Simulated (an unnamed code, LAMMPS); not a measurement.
# Glassy Na2MgSi3O8 (112 atoms) in motion

Aim: follow glassy Na2MgSi3O8 (112 atoms) for a short time with forces from DFT, then look at structure and electrons in the last frame.

Method: Kohn-Sham DFT, LDA, PAW (set soft_2), plane waves, in the unnamed code.

**Experiments to compare with.** The average number of oxygens around magnesium in melt-quenched Na2MgSi3O8 glass was derived from the proportions of four- and six-coordinated Mg seen by ultrahigh-field 25Mg NMR at room temperature (“Evidence for Mixed Mg Coordination Environments in Silicate Glasses: Results from 25Mg NMR Spectroscopy at 35.2 T”, 2023, PMC10726351): number of O about Mg 4.5.

### Step 1. The starting structure

The cell holds 112 atoms: 8 Mg, 16 Na, 64 O and 24 Si. Cell: a = 11.311 Å, b = 11.311 Å, c = 11.311 Å, α = 90.0°, β = 90.0°, γ = 90.0°. 112 atoms (8 Mg, 16 Na, 64 O, 24 Si) placed at random at 2.58 g/cm³, melted at 4500 K for 20 ps at fixed volume with the Morse and Coulomb pair potential with partial charges (Pedone, Malavasi, Menziani, Cormack and Segre, J. Phys. Chem. B 110, 11780 (2006)). Quenched from 4500 K to 300 K at 10 K/ps and fixed volume, held 20 ps at zero pressure.

Limits known from the start: The quench rate of 10 K/ps far exceeds what a furnace or splat quench reaches, so expect more defects and frozen-in strain than in a real sample. The network of bonds at the start is that of the classical potential that made the cell. Sampling is at Γ alone, for a cell whose shortest periodic width is 11 Å.

### Step 2. Making the structure

A classical potential makes the cell, at a small fraction of what the same run would cost in DFT.

This step: classical MD, Morse and Coulomb pair potential with partial charges (Pedone, Malavasi, Menziani, Cormack and Segre, J. Phys. Chem. B 110, 11780 (2006)) (LAMMPS 22 Jul 2025 - Update 4).

The input, in.lmp:

```
# melt-quench of Mg8Na16O64Si24
units metal
atom_style charge
boundary p p p
region box block 0 11.3338 0 11.3338 0 11.3338
create_box 4 box
mass 1 24.3050   # Mg
mass 2 22.9898   # Na
mass 3 15.9990   # O
mass 4 28.0850   # Si
create_atoms 1 random 8 771703 NULL overlap 1.5 maxtry 2000
create_atoms 2 random 16 771710 NULL overlap 1.5 maxtry 2000
create_atoms 3 random 64 771717 NULL overlap 1.5 maxtry 2000
create_atoms 4 random 24 771724 NULL overlap 1.5 maxtry 2000
pair_style hybrid/overlay pedone 5.5 coul/long 8.0
pair_coeff * * coul/long
pair_coeff 1 3 pedone 0.038908 2.281000 2.586153 5   # Mg-O
pair_coeff 2 3 pedone 0.023363 1.763867 3.006315 5   # Na-O
pair_coeff 3 3 pedone 0.042395 1.379316 3.618701 22   # O-O
pair_coeff 3 4 pedone 0.340554 2.006700 2.100000 1   # Si-O
set type 1 charge 1.2
set type 2 charge 0.6
set type 3 charge -1.2
set type 4 charge 2.4
kspace_style pppm 1.0e-4
neigh_modify delay 0 every 1 check yes
thermo_style custom step time temp pe press density
thermo_modify norm yes
timestep 0.002
thermo 100
min_style cg
minimize 1e-4 1e-4 200 2000
reset_timestep 0
velocity all create 4500 771704 mom yes dist gaussian
# [... 11 lines left out ...]
fix md all nvt temp 4500 300 0.2
run 210000 post no
unfix md
thermo 3333
fix md all npt temp 300 300 0.2 iso 0 0 2
run 10000 post no
unfix md
write_dump all custom glass.dump id type xs ys zs modify sort id
```

Run with:

```bash
$ lmp -in in.lmp -log none -nocite
```

Log:

```text
LAMMPS (22 Jul 2025 - Update 4)
Created orthogonal box = (0 0 0) to (11.3338 11.3338 11.3338)
Created 8 atoms
Created 16 atoms
Created 64 atoms
Created 24 atoms
PPPM initialization ...
  G vector (1/distance) = 0.37883733
  grid = 12 12 12
  estimated relative force accuracy = 6.290111e-05
   Step          Time           Temp          PotEng         Press         Density
         0   0              0              0.54038245     668773.82      2.5779794
       100   0.2            0             -13.257429      12522.211      2.5779794
100 steps with 112 atoms
Minimization stats:
  Stopping criterion = energy tolerance
[... 17 lines left out ...]
[... 1 line left out ...]
10000 steps with 112 atoms
   Step          Time           Temp          PotEng         Press         Density
[... 12 lines left out ...]
210000 steps with 112 atoms
   Step          Time           Temp          PotEng         Press         Density
[... 1 line left out ...]
    223311   446.622        285.07177     -13.363279      5514.1195      2.6406931
    226644   453.288        322.03427     -13.360674     -8561.2977      2.6307293
    229977   459.954        352.46531     -13.36175       7490.1918      2.6218155
    231000   462            289.59205     -13.358816     -5315.1868      2.5935111
10000 steps with 112 atoms
```

### Step 3. Single point at the start

The forces at the start show how far the geometry lies from a minimum of this functional.

The input, input.yaml:

```yaml
crystal:
  lattice:
    - [11.31113, 0.0, 0.0]
    - [0.0, 11.31113, 0.0]
    - [0.0, 0.0, 11.31113]
  atoms:
    - { symbol: Mg, position: [0.40398, 0.70881, 0.08662] }
    - { symbol: Mg, position: [0.99028, 0.35276, 0.14891] }
    - { symbol: Mg, position: [0.52351, 0.36945, 0.45757] }
    - { symbol: Mg, position: [0.87338, 0.31532, 0.86877] }
    - { symbol: Mg, position: [0.20815, 0.86958, 0.24936] }
    - { symbol: Mg, position: [0.30192, 0.28474, 0.50505] }
    - { symbol: Mg, position: [0.4647, 0.97885, 0.17035] }
    - { symbol: Mg, position: [0.73419, 0.08569, 0.80336] }
    - { symbol: Na, position: [0.90525, 0.65012, 0.12192] }
    - { symbol: Na, position: [0.4479, 0.19121, 0.96195] }
    - { symbol: Na, position: [0.13157, 0.32711, 0.34969] }
    - { symbol: Na, position: [0.9492, 0.92031, 0.27135] }
    - { symbol: Na, position: [0.05214, 0.0686, 0.80202] }
    - { symbol: Na, position: [0.09959, 0.79795, 0.55267] }
    - { symbol: Na, position: [0.19435, 0.22438, 0.80104] }
    - { symbol: Na, position: [0.71889, 0.16423, 0.0862] }
    - { symbol: Na, position: [0.75386, 0.41662, 0.17078] }
    - { symbol: Na, position: [0.37937, 0.51314, 0.83791] }
    - { symbol: Na, position: [0.46656, 0.29844, 0.20794] }
    - { symbol: Na, position: [0.95984, 0.11556, 0.09917] }
    - { symbol: Na, position: [0.74596, 0.35532, 0.47932] }
    - { symbol: Na, position: [0.69601, 0.82472, 0.18279] }
    - { symbol: Na, position: [0.3977, 0.97616, 0.45944] }
    - { symbol: Na, position: [0.89231, 0.87903, 0.68592] }
    - { symbol: O, position: [0.52051, 0.99492, 0.65812] }
    - { symbol: O, position: [0.77034, 0.62167, 0.4765] }
    - { symbol: O, position: [0.72658, 0.64171, 0.76339] }
    - { symbol: O, position: [0.01702, 0.51198, 0.21924] }
    - { symbol: O, position: [0.07587, 0.74235, 0.2571] }
    - { symbol: O, position: [0.31564, 0.0457, 0.74042] }
    - { symbol: O, position: [0.40279, 0.62789, 0.27635] }
    - { symbol: O, position: [0.57293, 0.21805, 0.39671] }
    - { symbol: O, position: [0.35774, 0.41421, 0.37672] }
    - { symbol: O, position: [0.83587, 0.75212, 0.93492] }
    - { symbol: O, position: [0.65394, 0.81675, 0.61355] }
    - { symbol: O, position: [0.97457, 0.61047, 0.42269] }
    - { symbol: O, position: [0.56456, 0.4205, 0.84909] }
    - { symbol: O, position: [0.40231, 0.90596, 0.88015] }
    - { symbol: O, position: [0.59402, 0.80569, 0.83525] }
    - { symbol: O, position: [0.27641, 0.6053, 0.60527] }
    - { symbol: O, position: [0.59516, 0.71928, 0.35081] }
    - { symbol: O, position: [0.1875, 0.93491, 0.41932] }
    - { symbol: O, position: [0.40169, 0.1652, 0.56468] }
    - { symbol: O, position: [0.49988, 0.21529, 0.75625] }
    - { symbol: O, position: [0.86374, 0.98265, 0.87529] }
    - { symbol: O, position: [0.89309, 0.46869, 0.59823] }
    - { symbol: O, position: [0.09047, 0.99633, 0.6143] }
    - { symbol: O, position: [0.34901, 0.11663, 0.12103] }
    - { symbol: O, position: [0.59473, 0.06593, 0.23065] }
    - { symbol: O, position: [0.14132, 0.51444, 0.76841] }
    - { symbol: O, position: [0.60101, 0.02163, 0.92598] }
    - { symbol: O, position: [0.41206, 0.74067, 0.47976] }
    - { symbol: O, position: [0.52816, 0.84702, 0.06126] }
    - { symbol: O, position: [0.62034, 0.99312, 0.44821] }
    - { symbol: O, position: [0.63399, 0.48732, 0.36118] }
    - { symbol: O, position: [0.70693, 0.54938, 0.96139] }
    - { symbol: O, position: [0.25268, 0.79221, 0.06966] }
    - { symbol: O, position: [0.93712, 0.69436, 0.64074] }
    - { symbol: O, position: [0.4044, 0.85237, 0.28714] }
    - { symbol: O, position: [0.77836, 0.14788, 0.36327] }
    - { symbol: O, position: [0.28828, 0.46242, 0.1605] }
    - { symbol: O, position: [0.31761, 0.8151, 0.68022] }
    - { symbol: O, position: [0.31923, 0.36249, 0.96402] }
    - { symbol: O, position: [0.15911, 0.11375, 0.96935] }
    - { symbol: O, position: [0.87542, 0.29109, 0.0335] }
    - { symbol: O, position: [0.76704, 0.6272, 0.23788] }
    - { symbol: O, position: [0.59794, 0.37049, 0.61638] }
    - { symbol: O, position: [0.83153, 0.95144, 0.09631] }
    - { symbol: O, position: [0.11933, 0.44024, 0.99113] }
    - { symbol: O, position: [0.99735, 0.31178, 0.73396] }
    - { symbol: O, position: [0.19462, 0.57025, 0.34031] }
    - { symbol: O, position: [0.18146, 0.87056, 0.85625] }
    - { symbol: O, position: [0.10906, 0.41278, 0.56277] }
    - { symbol: O, position: [0.16778, 0.16609, 0.47838] }
    - { symbol: O, position: [0.14919, 0.02902, 0.17851] }
    - { symbol: O, position: [0.97907, 0.05195, 0.4254] }
    - { symbol: O, position: [0.7221, 0.26805, 0.78865] }
    - { symbol: O, position: [0.30633, 0.38804, 0.65715] }
    [... 28 atom lines left out ...]
    - { symbol: Si, position: [0.91172, 0.17158, 0.39606] }
    - { symbol: Si, position: [0.20838, 0.12464, 0.09933] }
    - { symbol: Si, position: [0.11426, 0.03637, 0.4836] }
    - { symbol: Si, position: [0.31207, 0.51343, 0.29153] }
    - { symbol: Si, position: [0.80012, 0.6199, 0.88331] }
    - { symbol: Si, position: [0.59672, 0.32557, 0.74546] }
kpoints:
  mp_grid: { grid: [1, 1, 1] }
hamiltonian:
  xc: lda
scf:
  occupations: { method: fixed }
output:
  forces: true
```

Run with:

```bash
$ dft run input.yaml --threads 4 --pin off --max-ram 8192MiB --backend cpu --events-out ev --progress --plain --runs-dir out
```

Log:

```text
Engine: dft, aarch64-unknown-linux-gnu
Pseudopotentials: kind: paw
Pseudopotential: Mg, paw, valence charge 10, recommended cutoff 420 eV (normal), Mg.paw
Pseudopotential: Na, paw, valence charge 9, recommended cutoff 420 eV (normal), Na.paw
Pseudopotential: O, paw, valence charge 6, recommended cutoff 420 eV (normal), O.paw
Pseudopotential: Si, paw, valence charge 4, recommended cutoff 420 eV (normal), Si.paw
[... 3 lines on functional and potentials left out ...]
Crystal: 112 atoms, lattice volume = 1447.165 Å³
Basis set: ecut = 420 eV, 28353 PW (Γ)
Bands: 464, of which v1, the nominal top of the filled ones, is band 352 counted from 1 (351 counted from 0)
Symmetry: 1 space group operations
Space group: P1 (ITA 1), of the structure as read, at distance tolerance 1.1e-4 Å
k-points: 1
[... 13 lines on functional and potentials left out ...]
Initial density: superposition of atomic densities (neutral atoms: chi_scale 0, normalization atom), corrected by the library's trained network
Initial wavefunctions: pseudopotential atomic-orbital guess
Functional: x = slater, c = lda
SCF iter   1: F=—  HF=-88941.167975 eV  |F-HF|=—  |Δ(HF+E_count)|=         —  Δρ=1.41e-2  dr2=2.57e0  ethr=1.77e-3  ⟨swp⟩=5.0  Hψ=1508  notcnv=0  defer=109
preconditioner: auto → Resta (q_TF=auto, 2.420 Å⁻¹)  ε∞=2.9  [insulator: Δε(μ)=2.464 eV  Ē_g=17.557 eV  n_scr=340 (ndim 8)  ℏωp=24.1 eV  f_vac=0.119  ε∞_Penn≈2.9]
SCF iter   2: F=—  HF=-88940.401284 eV  |F-HF|=—  |Δ(HF+E_count)|=   7.67e-1  Δρ=4.22e-3  dr2=1.16e-1  ethr=3.66e-4  ⟨swp⟩=2.0  Hψ=691  notcnv=0  defer=110
SCF iter   3: F=—  HF=-88940.362413 eV  |F-HF|=—  |Δ(HF+E_count)|=   3.89e-2  Δρ=1.67e-3  dr2=3.43e-2  ethr=1.65e-5  ⟨swp⟩=2.0  Hψ=662  notcnv=0  defer=108
automatic band count: iteration 3 solves 462 bands in place of 464: the levels show a gap, and the empty bands left out lie too high to hold charge; the band table lists the bands solved (type scf.n_extra_bands for more)
SCF iter   4: F=—  HF=-88940.355025 eV  |F-HF|=—  |Δ(HF+E_count)|=   7.39e-3  Δρ=1.07e-3  dr2=1.45e-2  ethr=4.87e-6  ⟨swp⟩=2.0  Hψ=551  notcnv=0  defer=108
SCF iter   5: F=—  HF=-88940.350892 eV  |F-HF|=—  |Δ(HF+E_count)|=   4.13e-3  Δρ=2.27e-4  dr2=9.24e-4  ethr=2.06e-6  ⟨swp⟩=2.0  Hψ=551  notcnv=0  defer=108
SCF iter   6: F=—  HF=-88940.350746 eV  |F-HF|=—  |Δ(HF+E_count)|=   1.45e-4  Δρ=1.06e-4  dr2=1.77e-4  ethr=1.31e-7  ⟨swp⟩=2.0  Hψ=549  notcnv=0  defer=107
SCF iter   7: F=—  HF=-88940.350715 eV  |F-HF|=—  |Δ(HF+E_count)|=   3.17e-5  Δρ=3.58e-5  dr2=2.12e-5  ethr=2.52e-8  ⟨swp⟩=2.0  Hψ=549  notcnv=0  defer=107
SCF iter   8: F=—  HF=-88940.348351 eV  |F-HF|=—  |Δ(HF+E_count)|=   2.36e-3  Δρ=1.27e-5  dr2=2.21e-6  ethr=3.02e-9  ⟨swp⟩=2.0  Hψ=766  notcnv=0  defer=107
SCF iter   9: F=—  HF=-88940.348351 eV  |F-HF|=—  |Δ(HF+E_count)|=   1.09e-8  Δρ=5.07e-6  dr2=3.58e-7  ethr=3.14e-10  ⟨swp⟩=2.0  Hψ=612  notcnv=0  defer=107
SCF iter  10: F=-88940.348351 eV  HF=-88940.348351 eV  |F-HF|=7.13e-9  |Δ(HF+E_count)|=   1.18e-7  Δρ=1.71e-6  dr2=4.62e-8  ethr=1.42e-11  ⟨swp⟩=4.0  Hψ=1474  notcnv=0
SCF 1 converged in 10 iterations: F = -88940.348351 eV  dr2 = 4.62e-8
  greatest PAW one-centre occupation: 1.000 electrons in one spin orbital (limit 2), on the Mg atom at site 3 (counted from 0), in its partial waves of l = 1
SCF converged after 10 iterations
Free energy (F): -88940.348351 eV
Harris-Foulkes:  -88940.348351 eV  (|F-HF|=7.13e-9)
Internal energy: -88940.348351 eV  (E = F + TS)
E sigma→0 (E₀):  -88940.348351 eV
Fermi energy:    4.196280 eV
--- Per-component energies (eV) ---
  E_band       = -7827.400385
  E_kinetic    = 14975.085520
  E_local      = -63287.895965  (includes V_loc(G=0)·N_el)
  E_nonlocal   = 6453.352008
  E_hartree    = 22828.341584
  E_xc         = -6846.615275
  E_vxc        = -8259.554976  (∫ρ·V_xc dr)
  E_paw        = -27228.440515  (= ΣΔE_a)
  E_vpaw       = -3365.249479  (= ΣTr[D̂ρ^β])
  E_aug_tail   = 0.165978  (compensation charges beyond the density's cutoff)
  E_ewald      = -35846.026673
  E_core_change = 11.684988  (= ΣΔE_core)
  E_smearing   = -0.000000  (= −TS)
  E_closure    = 0.000000  (closes the sum)
  Σ components = -88940.348351   (vs F -88940.348351, Δ=0.00e0)
--- Forces (eV/Å), atoms counted from 1 ---
  atom   1  Mg     0.23219209     0.50095289    -0.53008240
  atom   2  Mg     0.31311507     0.20581310    -0.07875754
  atom   3  Mg     0.78053155     0.87915500     0.01968743
  atom   4  Mg    -0.27737705     0.60589138    -0.67521975
  atom   5  Mg    -0.69261556     0.32038386    -0.20893278
  atom   6  Mg    -1.27074978    -0.99723374     1.39344466
  atom   7  Mg    -0.65967641     0.30102578    -0.84114534
  atom   8  Mg    -1.12510408    -0.93662814     0.01555890
  atom   9  Na     0.58584178     0.22444991    -0.29098267
  atom  10  Na    -0.02653419     0.22216422    -0.13107340
  atom  11  Na    -0.44031411    -0.08563379    -0.00170741
  atom  12  Na     0.54507160    -0.26810677    -0.19155998
  atom  13  Na    -0.34657282    -0.86379289    -0.00294088
  atom  14  Na     0.14154431    -0.29500168     0.07579433
[...]
atom 111  Si    -0.21602012     2.32256238     0.56391927
  atom 112  Si     0.24945734    -0.63980572     1.35885485
  max |Σ_I F_I| component: 1.04e-4 eV/Å
```

Elapsed: 15 s, on 4 threads of Arm Neoverse V2, shared host; peak memory 1.8 GiB; 58 s of CPU time.

Read from the output:

```
free energy            : -88940.3484 eV
free energy per atom   : -794.1103 eV/atom
SCF cycles             : 10
r.m.s. force component : 1.306 eV/Å
longest force          : 5.721 eV/Å
Fermi energy           : 4.196 eV
```

The r.m.s. force component of 1.3 eV/Å sets the starting point.

Neighbours are counted within 2.12 Å (O-Si), 2.93 Å (O-Na), 2.48 Å (O-Mg).

Length of the force by element and coordination:

| element | coordination | atoms | mean length of the force (eV/Å) | spread | least | most |
| --- | --- | --- | --- | --- | --- | --- |
| Mg | all | 8 | 1.10 | 0.494 | 0.383 | 2.13 |
| Mg | 3 | 1 | 0.949 | 0 | 0.949 | 0.949 |
| Mg | 4 | 6 | 1.17 | 0.548 | 0.383 | 2.13 |
| Mg | 5 | 1 | 0.791 | 0 | 0.791 | 0.791 |
| Na | all | 16 | 0.563 | 0.242 | 0.259 | 1.13 |
| Na | 4 | 4 | 0.516 | 0.151 | 0.336 | 0.692 |
| Na | 5 | 8 | 0.631 | 0.297 | 0.259 | 1.13 |
| Na | 6 | 3 | 0.480 | 0.146 | 0.334 | 0.68 |
| Na | 7 | 1 | 0.449 | 0 | 0.449 | 0.449 |
| O | all | 64 | 1.93 | 1.02 | 0.443 | 5.06 |
| O | 2 | 10 | 2.12 | 1.10 | 0.858 | 4.43 |
| O | 3 | 31 | 1.51 | 0.712 | 0.443 | 3.27 |
| O | 4 | 19 | 2.52 | 1.05 | 0.658 | 5.06 |
| O | 5 | 4 | 1.82 | 1.17 | 0.670 | 3.59 |
| Si | all | 24 | 2.93 | 1.37 | 0.951 | 5.72 |

(Part 1 of 3 ends here.)

[Logs are printed without paths, hosts, clocks, repeated set-up lines and the standing remarks that a program may print on its own settings, such as how far it seeks lower states.]

[Hosts, paths, dates, database ids (printed as entryN), source tags and the programs' standing remarks are cut or masked in the printed files.]
